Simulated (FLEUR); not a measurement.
## Fixed-spin-moment curve of Fe3Ge with FLEUR

How stiff is the moment of Fe3Ge, and are there other minima?

Program: FLEUR MaX-R8.1. Level of theory: PBE; all-electron FLAPW, Dirac cores, scalar-relativistic bands. Results are calculated unless marked as measured.

## Step 1: The starting structure

It takes space group Pm-3m (No. 221, cubic). The conventional cell has a = 3.661 Å, b = 3.661 Å, c = 3.661 Å, α = 90.00°, β = 90.00°, γ = 90.00°. Nearest to Fe lie 4 Ge at 2.59 Å and 8 Fe at 2.59 Å. Nearest to Ge lie 12 Fe at 2.59 Å. Farther neighbours are not listed.

As a file:

```
Fe Ge
1.0
     3.66050    0.00000    0.00000
     0.00000    3.66050    0.00000
     0.00000    0.00000    3.66050
Fe Ge
3 1
Cartesian
  0.0000 1.8303 1.8303
  1.8303 1.8303 0.0000
  1.8303 0.0000 1.8303
  0.0000 0.0000 0.0000
```

The cell comes from a database of computed structures and need not be the stable phase.

## Step 2: Unconstrained state

The free run tells which range of moments is worth scanning.

inpgen writes inp.xml from crystal.txt; cutoffs, mixing, functional, smearing and local orbitals are then set in the file. The k list default-1 (kpts.xml, not shown) is a Γ-centred 10×10×10 mesh; where the ranks do not divide the number of points, some are split in two of half the weight.

inp.xml reads:

```
<?xml version="1.0" encoding="UTF-8" standalone="no"?>
<fleurInput fleurInputVersion="0.39">
   <comment>
      Fe3Ge
   </comment>
   <calculationSetup>
      <cutoffs Kmax="3.6" Gmax="10.8" GmaxXC="10.8" numbands="0"/>
      <scfLoop itmax="120" minDistance="0.00002" maxIterBroyd="15" imix="Anderson" alpha="0.05" precondParam="0.0" spinf="2.0" sdNocoIR="T"/>
      <coreElectrons ctail="T" frcor="F" kcrel="0" coretail_lmax="0"/>
      <xcFunctional name="pbe" relativisticCorrections="F"/>
      <magnetism jspins="2"/>
      <soc l_soc="F" theta="0.0" phi="0.0" spav="F"/>
      <expertModes spex="0" secvar="F"/>
      <geometryOptimization l_f="F" forcealpha="1.0" forcemix="BFGS" epsdisp="0.00001" epsforce="0.00001"/>
      <ldaU l_linMix="F" mixParam="0.05" spinf="1.0"/>
   </calculationSetup>
   <cell>
      <bzIntegration valenceElectrons="62.0" mode="hist" fermiSmearingEnergy="0.00183747">
         <kPointListSelection listName="default-1"/>
         <xi:include xmlns:xi="http://www.w3.org/2001/XInclude" href="kpts.xml"> </xi:include>
      </bzIntegration>
      <xi:include xmlns:xi="http://www.w3.org/2001/XInclude" href="sym.xml"> </xi:include>
      <bulkLattice scale="1.0">
         <bravaisMatrix>
            <row-1>    6.9173434617558840     0.0000000000000000     0.0000000000000000</row-1>
            <row-2>    0.0000000000000000     6.9173434617558840     0.0000000000000000</row-2>
            <row-3>    0.0000000000000000     0.0000000000000000     6.9173434617558840</row-3>
         </bravaisMatrix>
      </bulkLattice>
   </cell>
   <atomSpecies>
      <species name="Iron (Fe) 2.800" element="Fe" atomicNumber="26">
         <mtSphere radius="2.38" gridPoints="787" logIncrement="0.016"/>
         <atomicCutoffs lmax="8" lnonsphr="6"/>
         <electronConfig flipSpins="F">
            <coreConfig>(1s1/2) (2s1/2) (2p1/2) (2p3/2)</coreConfig>
            <valenceConfig>(3s1/2) (3p1/2) (3p3/2) (4s1/2) (3d3/2) (3d5/2)</valenceConfig>
            <stateOccupation state="(3d3/2)" spinUp="1.4" spinDown="1.0"/>
            <stateOccupation state="(3d5/2)" spinUp="3.0" spinDown="0.6"/>
         </electronConfig>
         <energyParameters s="4" p="4" d="3" f="4"/>
         <lo type="SCLO" l="0" n="3" eDeriv="0"/>
         <lo type="SCLO" l="1" n="3" eDeriv="0"/>
      </species>
      <species name="Germanium (Ge)" element="Ge" atomicNumber="32">
         <mtSphere radius="2.38" gridPoints="787" logIncrement="0.016"/>
         <atomicCutoffs lmax="8" lnonsphr="6"/>
         <electronConfig flipSpins="F">
            <coreConfig>(1s1/2) (2s1/2) (2p1/2) (2p3/2) (3s1/2) (3p1/2) (3p3/2)</coreConfig>
            <valenceConfig>(4s1/2) (3d3/2) (3d5/2) (4p1/2) (4p3/2)</valenceConfig>
            <stateOccupation state="(4p1/2)" spinUp="0.333333" spinDown="0.333333"/>
            <stateOccupation state="(4p3/2)" spinUp="0.666667" spinDown="0.666667"/>
         </electronConfig>
         <energyParameters s="4" p="4" d="3" f="4"/>
      </species>
   </atomSpecies>
   <atomGroups>
      <atomGroup species="Iron (Fe) 2.800">
         <relPos label="                   1">.0000000000 1.000/2.000 1.000/2.000</relPos>
         <relPos label="                   2">1.000/2.000 1.000/2.000 .0000000000</relPos>
         <relPos label="                   3">1.000/2.000 .0000000000 1.000/2.000</relPos>
         <force calculate="T" relaxXYZ="TTT"/>
      </atomGroup>
      <atomGroup species="Germanium (Ge)">
         <relPos label="                   4">.0000000000 .0000000000 .0000000000</relPos>
         <force calculate="T" relaxXYZ="TTT"/>
      </atomGroup>
   </atomGroups>
   <output dos="F" band="F" slice="F">
      <bandDOS minEnergy="-.5*Htr" maxEnergy="0.5*Htr" sigma="0.015" storeEVData="T"/>
      <plotting iplot="0" polar="F">
         <plot TwoD="T" vec1="  1.0  0.0  0.0" vec2="  0.0  1.0  0.0" vec3="  0.0  0.0  1.0" zero="  0.0  0.0  0.0" file="plot"/>
      </plotting>
      <moessbauerParams electricFieldGradient="F" isomerShift="F" coreHyperfine="F" valenceHyperfine="F"/>
   </output>
</fleurInput>
```

crystal.txt reads:

```
Fe3Ge
&input film=F cartesian=F /
3.66050052000  0.00000000000  0.00000000000
0.00000000000  3.66050052000  0.00000000000
0.00000000000  0.00000000000  3.66050052000
1.8897261246
1.0 1.0 1.0

4
26 0.00000000000  0.50000000000  0.50000000000 : 2.800
26 0.50000000000  0.50000000000  0.00000000000 : 2.800
26 0.50000000000  0.00000000000  0.50000000000 : 2.800
32 0.00000000000  0.00000000000  0.00000000000

&kpt div1=10 div2=10 div3=10 gamma=T /
```

The run is started by

```bash
> OMP_NUM_THREADS=1 inpgen -f crystal.txt > inpgen.log  # inp.xml is then edited as shown
> OMP_NUM_THREADS=1 mpirun -n 4 fleur_MPI > fleur.log
```

The log of the run:

```text
Welcome to FLEUR        (www.flapw.de)
      MaX-Release 8.1          (www.max-centre.eu)

 ========== k-point set info ==========
 Selected k-point list: default-1
 k-point list type: mesh
 10 x 10 x 10
 Number of k points: 56

 ------------Calculation Setup---------------------------
 Number of MPI-tasks      :            4
 Number of PE/node        :            4
 Number of OMP-threads    :            1
 k-points in parallel     :            4
 pe's per k-point         :            1
 No of k-point loops      :           14
 Eigenvalue solver        :       lapack
 Number of basis functions:          304
 Approximate size of matrices (H+S) per k-point:         0.001 GB
 --------------------------------------------------------
 Iteration:     1   Distance:      11.67431155 me/bohr^3
 Iteration:     2   Distance:      11.14623804 me/bohr^3
 Iteration:     3   Distance:       7.07937079 me/bohr^3
 Iteration:     4   Distance:       4.27857772 me/bohr^3
 Iteration:     5   Distance:       3.85946628 me/bohr^3
 Iteration:     6   Distance:       1.38144970 me/bohr^3
 Iteration:     7   Distance:       1.19693306 me/bohr^3
 Iteration:     8   Distance:       0.96145009 me/bohr^3
 Iteration:     9   Distance:       0.60589756 me/bohr^3
 Iteration:    10   Distance:       0.35067857 me/bohr^3
 Iteration:    11   Distance:       0.19997034 me/bohr^3
 Iteration:    12   Distance:       0.07776626 me/bohr^3
 Iteration:    13   Distance:       0.02298621 me/bohr^3
 Iteration:    14   Distance:       0.01190764 me/bohr^3
 Iteration:    15   Distance:       0.00383953 me/bohr^3
 Iteration:    16   Distance:       0.00357125 me/bohr^3
 Iteration:    17   Distance:       0.00251805 me/bohr^3
 Iteration:    18   Distance:       0.00087635 me/bohr^3
 Iteration:    19   Distance:       0.00048871 me/bohr^3
 Iteration:    20   Distance:       0.00020869 me/bohr^3
 Iteration:    21   Distance:       0.00018441 me/bohr^3
 Iteration:    22   Distance:       0.00005379 me/bohr^3
 Iteration:    23   Distance:       0.00001751 me/bohr^3

 ********************************************************************
 Run finished successfully
 Stop message:
   all done
 ********************************************************************

--- out.xml (last complete iteration) ---
<iteration numberForCurrentRun="   23" overallNumber="   23">
         <energyParameters units="Htr">
            <atomicEP atomType="1" spin="1" branch="4s" branchLowest="-2.86" branchHighest="1.69" value="0.2186567779"/>
            <atomicEP atomType="1" spin="1" branch="4p" branchLowest="-1.60" branchHighest="2.24" value="0.3517351369"/>
            <atomicEP atomType="1" spin="1" branch="3d" branchLowest="-9.99" branchHighest="0.40" value="0.2887629687"/>
            <atomicEP atomType="1" spin="1" branch="4f" branchLowest="-9.99" branchHighest="3.34" value="0.6651670735"/>
            <loAtomicEP atomType="1" spin="1" branch="3s" branchLowest="-29.50" branchHighest="-2.86" value="-2.8641371252"/>
            <loAtomicEP atomType="1" spin="1" branch="3p" branchLowest="-25.04" branchHighest="-1.60" value="-1.6173357494"/>
            <atomicEP atomType="2" spin="1" branch="4s" branchLowest="-5.65" branchHighest="0.78" value="0.0229508204"/>
            <atomicEP atomType="2" spin="1" branch="4p" branchLowest="-3.71" branchHighest="1.41" value="0.2510855658"/>
            <atomicEP atomType="2" spin="1" branch="3d" branchLowest="-9.99" branchHighest="-0.52" value="-0.5331742537"/>
            <atomicEP atomType="2" spin="1" branch="4f" branchLowest="-9.99" branchHighest="3.25" value="0.6206592960"/>
            <atomicEP atomType="1" spin="2" branch="4s" branchLowest="-2.76" branchHighest="1.76" value="0.2183640476"/>
            <atomicEP atomType="1" spin="2" branch="4p" branchLowest="-1.51" branchHighest="2.31" value="0.3452562137"/>
            <atomicEP atomType="1" spin="2" branch="3d" branchLowest="-9.99" branchHighest="0.50" value="0.3545489325"/>
            <atomicEP atomType="1" spin="2" branch="4f" branchLowest="-9.99" branchHighest="3.40" value="0.6539555393"/>
            <loAtomicEP atomType="1" spin="2" branch="3s" branchLowest="-29.46" branchHighest="-2.76" value="-2.7686211100"/>
            <loAtomicEP atomType="1" spin="2" branch="3p" branchLowest="-25.01" branchHighest="-1.51" value="-1.5241577328"/>
            <atomicEP atomType="2" spin="2" branch="4s" branchLowest="-5.65" branchHighest="0.78" value="0.0072211928"/>
            <atomicEP atomType="2" spin="2" branch="4p" branchLowest="-3.71" branchHighest="1.40" value="0.2316452018"/>
            <atomicEP atomType="2" spin="2" branch="3d" branchLowest="-9.99" branchHighest="-0.52" value="-0.5341680994"/>
            <atomicEP atomType="2" spin="2" branch="4f" branchLowest="-9.99" branchHighest="3.24" value="0.5990707305"/>
         </energyParameters>
         <bandgap value="0.0024790477" units="eV"/>
         <sumValenceSingleParticleEnergies value="-43.1895480693" units="Htr"/>
         <FermiEnergy value="0.3861921574" units="Htr"/>
         <valenceDensity>
            <mtCharges spin="1">
               <mtCharge atomType="1" total="8.7051218" s="1.2012452" p="3.2163899" d="4.2676630" f="0.0154223"/>
               <mtCharge atomType="2" total="6.2596367" s="0.5733702" p="0.6333265" d="5.0267061" f="0.0201279"/>
            </mtCharges>
            <mtCharges spin="2">
               <mtCharge atomType="1" total="6.4362834" s="1.1969638" p="3.2237393" d="1.9984361" f="0.0142619"/>
               <mtCharge atomType="2" total="6.4029783" s="0.5712628" p="0.7944070" d="5.0178986" f="0.0155619"/>
            </mtCharges>
            <spinDependentCharge spin="1" total="34.2825066" interstitial="1.9075047" mtSpheres="32.3750020"/>
            <spinDependentCharge spin="2" total="27.7174934" interstitial="2.0056649" mtSpheres="25.7118285"/>
            <totalCharge value="62.0000000000"/>
         </valenceDensity>
         <coreStates atomType="     1" atomicNumber=" 26" spin="1" kinEnergy="    574.6579907964" eigValSum="   -361.1425977499" lostElectrons=" 0.000000">
            <state n="1" l="0" j="0.5" energy="-256.5179955694" weight="1.0000000000"/>
            <state n="2" l="0" j="0.5" energy="-29.5009670403" weight="1.0000000000"/>
            <state n="2" l="1" j="0.5" energy="-25.3467148314" weight="1.0000000000"/>
            <state n="2" l="1" j="1.5" energy="-24.8884601544" weight="2.0000000000"/>
         </coreStates>
         <coreStates atomType="     1" atomicNumber=" 26" spin="2" kinEnergy="    575.0897773895" eigValSum="   -361.0051492198" lostElectrons=" 0.000000">
            <state n="1" l="0" j="0.5" energy="-256.5182519238" weight="1.0000000000"/>
            <state n="2" l="0" j="0.5" energy="-29.4588574627" weight="1.0000000000"/>
            <state n="2" l="1" j="0.5" energy="-25.3154660603" weight="1.0000000000"/>
            <state n="2" l="1" j="1.5" energy="-24.8562868865" weight="2.0000000000"/>
         </coreStates>
         <coreStates atomType="     2" atomicNumber=" 32" spin="1" kinEnergy="    993.1517852637" eigValSum="   -599.3288745026" lostElectrons=" 0.000189">
            <state n="1" l="0" j="0.5" energy="-402.1591949206" weight="1.0000000000"/>
            <state n="2" l="0" j="0.5" energy="-49.8576149062" weight="1.0000000000"/>
            <state n="2" l="1" j="0.5" energy="-44.2868226266" weight="1.0000000000"/>
            <state n="2" l="1" j="1.5" energy="-43.1155444317" weight="2.0000000000"/>
            <state n="3" l="0" j="0.5" energy="-5.6544233751" weight="1.0000000000"/>
            <state n="3" l="1" j="0.5" energy="-3.8180372528" weight="1.0000000000"/>
            <state n="3" l="1" j="1.5" energy="-3.6608462789" weight="2.0000000000"/>
         </coreStates>
         <coreStates atomType="     2" atomicNumber=" 32" spin="2" kinEnergy="    993.1494972588" eigValSum="   -599.3314411255" lostElectrons=" 0.000192">
            <state n="1" l="0" j="0.5" energy="-402.1595742581" weight="1.0000000000"/>
            <state n="2" l="0" j="0.5" energy="-49.8576374063" weight="1.0000000000"/>
            <state n="2" l="1" j="0.5" energy="-44.2870682587" weight="1.0000000000"/>
            <state n="2" l="1" j="1.5" energy="-43.1157753118" weight="2.0000000000"/>
            <state n="3" l="0" j="0.5" energy="-5.6547269159" weight="1.0000000000"/>
            <state n="3" l="1" j="0.5" energy="-3.8184150178" weight="1.0000000000"/>
            <state n="3" l="1" j="1.5" energy="-3.6612343225" weight="2.0000000000"/>
         </coreStates>
         <allElectronCharges>
            <spinDependentCharge spin="1" total="58.2825066" interstitial="1.9076781" mtSpheres="56.3748285"/>
            <spinDependentCharge spin="2" total="51.7174934" interstitial="2.0058411" mtSpheres="49.7116523"/>
            <totalCharge value="109.9999999877"/>
         </allElectronCharges>
         <magneticMomentsInMTSpheres units="muBohr">
            <globalMagMoment atomType="1" vec="0.00000   0.00000   2.26884"/>
            <localMagMoment atomType="1" vec="0.00000   0.00000   2.26884"/>
            <globalMagMoment atomType="2" vec="0.00000   0.00000  -0.14334"/>
            <localMagMoment atomType="2" vec="0.00000   0.00000  -0.14334"/>
         </magneticMomentsInMTSpheres>
         <moessbauerParams unitsHFF="kG" unitsIS="e/bohr^3" unitsEFG="Htr/bohr^2">
         </moessbauerParams>
         <totalEnergy value="    -5917.5004982016" units="Htr">
            <sumOfEigenvalues value="    -3408.2931046064">
               <coreElectrons value="-3365.1035565371"/>
               <valenceElectrons value="-43.1895480693"/>
            </sumOfEigenvalues>
            <densityCoulombPotentialIntegral value="-9100.6912785859"/>
            <densityEffectivePotentialIntegral value="-9422.4410776644"/>
            <chargeDenXCDenIntegral value="-247.7054238091"/>
            <FockExchangeEnergyValence value="0.0000000000"/>
            <FockExchangeEnergyCore value="0.0000000000"/>
            <atomTypeDependentContributions atomType="1">
               <electronNucleiInteractionDifferentMTs value="4564.7784761264"/>
               <MadelungTerm value="-27.6194437981"/>
            </atomTypeDependentContributions>
            <atomTypeDependentContributions atomType="2">
               <electronNucleiInteractionDifferentMTs value="2527.3855390478"/>
               <MadelungTerm value="-13.8139491853"/>
            </atomTypeDependentContributions>
            <tkbTimesEntropy value="0.0009701660"/>
            <freeEnergy value="-5917.5014683676"/>
            <extrapolationTo0K value="-5917.5009832846"/>
         </totalEnergy>
         <densityConvergence units="me/bohr^3">
            <chargeDensity spin="1" distance="0.0000120469"/>
            <chargeDensity spin="2" distance="0.0000103952"/>
            <overallChargeDensity distance="0.0000175139"/>
            <spinDensity distance="0.0000141294"/>
         </densityConvergence>
      </iteration>
```

Elapsed: 20 s, on 4 MPI ranks of AMD EPYC 9R45, shared host; peak memory 0.24 GiB; 78 s of CPU time.

Spin moment in the muffin-tin sphere by atom:

| atom | spin moment in the muffin-tin sphere (μB) |
| --- | --- |
| Fe1 | 2.27 |
| Fe2 | 2.27 |
| Fe3 | 2.27 |
| Ge4 | -0.14 |

Numbers from this step:

```
free energy                                                       : -161023.4181 eV
program's band gap on this mesh (in a metal only a level spacing) : 0.002479 eV
magnetization                                                     : 6.565 μB
final state                                                       : ferromagnetic, with opposed induced moments
```

After 23 cycles the largest moment stands at 2.27 μB.

## Step 3: No spin polarisation

inp.xml: that of step 2 with these lines changed.

```diff
@@ -10,3 +10,3 @@
       <xcFunctional name="pbe" relativisticCorrections="F"/>
-      <magnetism jspins="2"/>
+      <magnetism jspins="1"/>
       <soc l_soc="F" theta="0.0" phi="0.0" spav="F"/>
@@ -31,3 +31,3 @@
    <atomSpecies>
-      <species name="Iron (Fe) 2.800" element="Fe" atomicNumber="26">
+      <species name="Iron (Fe)" element="Fe" atomicNumber="26">
          <mtSphere radius="2.38" gridPoints="787" logIncrement="0.016"/>
@@ -37,4 +37,4 @@
             <valenceConfig>(3s1/2) (3p1/2) (3p3/2) (4s1/2) (3d3/2) (3d5/2)</valenceConfig>
-            <stateOccupation state="(3d3/2)" spinUp="1.4" spinDown="1.0"/>
-            <stateOccupation state="(3d5/2)" spinUp="3.0" spinDown="0.6"/>
+            <stateOccupation state="(3d3/2)" spinUp="1.200000" spinDown="1.200000"/>
+            <stateOccupation state="(3d5/2)" spinUp="1.800000" spinDown="1.800000"/>
          </electronConfig>
@@ -57,3 +57,3 @@
    <atomGroups>
-      <atomGroup species="Iron (Fe) 2.800">
+      <atomGroup species="Iron (Fe)">
          <relPos label="                   1">.0000000000 1.000/2.000 1.000/2.000</relPos>
```

crystal.txt reads:

```
Fe3Ge
&input film=F cartesian=F /
3.66050052000  0.00000000000  0.00000000000
0.00000000000  3.66050052000  0.00000000000
0.00000000000  0.00000000000  3.66050052000
1.8897261246
1.0 1.0 1.0

4
26 0.00000000000  0.50000000000  0.50000000000
26 0.50000000000  0.50000000000  0.00000000000
26 0.50000000000  0.00000000000  0.50000000000
32 0.00000000000  0.00000000000  0.00000000000

&kpt div1=10 div2=10 div3=10 gamma=T /
```

The log of the run:

```text
[banner, memory and clock lines left out]
Welcome to FLEUR        (www.flapw.de)
      MaX-Release 8.1          (www.max-centre.eu)

 ========== k-point set info ==========
 Selected k-point list: default-1
 k-point list type: mesh
 10 x 10 x 10
 Number of k points: 56

 [... set-up left out ...]
 Iteration:     1   Distance:       8.98941345 me/bohr^3
 Iteration:     2   Distance:       7.83413795 me/bohr^3
 Iteration:     3   Distance:       5.77882779 me/bohr^3
 Iteration:     4   Distance:       2.36812053 me/bohr^3
 Iteration:     5   Distance:       2.13712431 me/bohr^3
 Iteration:     6   Distance:       1.04272761 me/bohr^3
 Iteration:     7   Distance:       0.24957912 me/bohr^3
 Iteration:     8   Distance:       0.25180143 me/bohr^3
[... lines left out ...]
 Iteration:    14   Distance:       0.00013372 me/bohr^3
 Iteration:    15   Distance:       0.00015489 me/bohr^3
 Iteration:    16   Distance:       0.00013636 me/bohr^3
 Iteration:    17   Distance:       0.00004299 me/bohr^3
 Iteration:    18   Distance:       0.00002299 me/bohr^3
 Iteration:    19   Distance:       0.00000254 me/bohr^3

 ********************************************************************
 Run finished successfully
 Stop message:
   all done
 ********************************************************************

--- out.xml (last complete iteration) ---
<iteration numberForCurrentRun="   19" overallNumber="   19">
         [... left out ...]
         <bandgap value="0.0020300035" units="eV"/>
         <sumValenceSingleParticleEnergies value="-43.2772341289" units="Htr"/>
         <FermiEnergy value="0.3640420181" units="Htr"/>
         [... left out ...]
         <totalEnergy value="    -5917.4445183716" units="Htr">
            <sumOfEigenvalues value="    -3408.8104913395">
               <coreElectrons value="-3365.5332572106"/>
               <valenceElectrons value="-43.2772341289"/>
            </sumOfEigenvalues>
         [... left out ...]
            <freeEnergy value="-5917.4484179010"/>
            <extrapolationTo0K value="-5917.4464681363"/>
         </totalEnergy>
         <densityConvergence units="me/bohr^3">
            <chargeDensity spin="1" distance="0.0000025443"/>
         </densityConvergence>
      </iteration>
```

Elapsed: 9.7 s, on 4 MPI ranks; peak memory 0.23 GiB; 38 s of CPU time.

This step gave:

* free energy: -161021.9745 eV
* program's band gap on this mesh (in a metal only a level spacing): 0.002030 eV
* final state: non-magnetic (no spin polarisation)

Its energy lies +1443.6 meV a cell from the free run's.

(Continued in part 2 of 2.)

[Logs and program files are shortened in this print: banners, set-up blocks, solver, clock and traceback lines can be left out without a mark of their own.]

[Logs are printed without paths, hosts, clocks, repeated set-up lines and the standing remarks that a program may print on its own settings, such as how far it seeks lower states.]

[Hosts, paths, dates, database ids (printed as entryN), source tags and the programs' standing remarks are cut or masked in the printed files.]

[Where a cell is said to come from a database of computed structures, the database is the Materials Project.]
